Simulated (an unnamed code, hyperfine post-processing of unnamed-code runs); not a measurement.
# A contact shift by hand: 7Li in LiTiFeO4

A spin-polarised calculation (DFT, PBEsol+U, plane-wave PAW, default files (PAW set soft_2), collinear spin, scalar-relativistic; the unnamed code) with all Fe moments parallel (S = 2.5 each) puts a spin density ρ↑ − ρ↓ of 0.01687 e/Å³, counted along the moments, at one Li nucleus (5 Fe through links of 87 to 89° (8) and 178° (1)). Take g = 2, spin-only moments and Θ = 0 K (a pure Curie law); γ/2π of 7Li is 16.5483 MHz/T.

**Task.** Find the contact field, the hyperfine constant and the contact shift at 320 K and 270 K, supposing that the crystal is a paramagnet with these local moments at both.

1. A spin density ρ_s carries a moment density μB ρ_s, and the contact field is B_c = (2μ₀/3) μB ρ_s. For 1 e/Å³ that is 7.769 T, so B_c = 0.1311 T.

2. With H = A S·I summed over the ions, A = γB_c/(2πS) = 16.5483 × 0.1311 / 2.5 = 0.868 MHz.

3. In a field B0 the paramagnet reaches only a fraction of saturation, M/M_sat = g μB (S + 1) B0 / [3 k_B (T − Θ)]. At 320 K this is 4.8979e-03 per tesla, or 3.45 % at 7.05 T.

4. The shift is that fraction of B_c over B0, so B0 drops out: δ = 0.1311 × 4.8979e-03 × 10⁶ = 642 ppm at 320 K.

5. At 270 K it scales by (320 − Θ)/(270 − Θ) = 1.185, to 761 ppm.

6. The sign says that the spin at the nucleus is parallel to the Fe moments, as where half-filled orbitals delocalise onto the site. Over this level and the 1 other of the session's ladder with the same moment and an open gap (any hybrids aside), the field runs from 0.131 to 0.150 T. Spin flips in this cell gave a rough Θ of -610 K, not relied on, which would scale the first shift by 0.34. The flip reverses only 2 of the 4 nearest couplings; if all are alike and farther ones are small, Θ would be near -1221 K, and at 320 K every shift would be 0.21 times the value at Θ = 0. Orbital and pseudocontact parts are not included.

Measured cost: 1.7 min on 4 threads of Arm Neoverse V1, shared host (unnamed code, SCF and fields at the nuclei, PBEsol+U, spin-polarised, LiTiFeO4, 14 atoms, k-mesh 4×7×5, cutoff 420 eV).

[Hosts, paths, dates, database ids (printed as entryN), source tags and the programs' standing remarks are cut or masked in the printed files.]
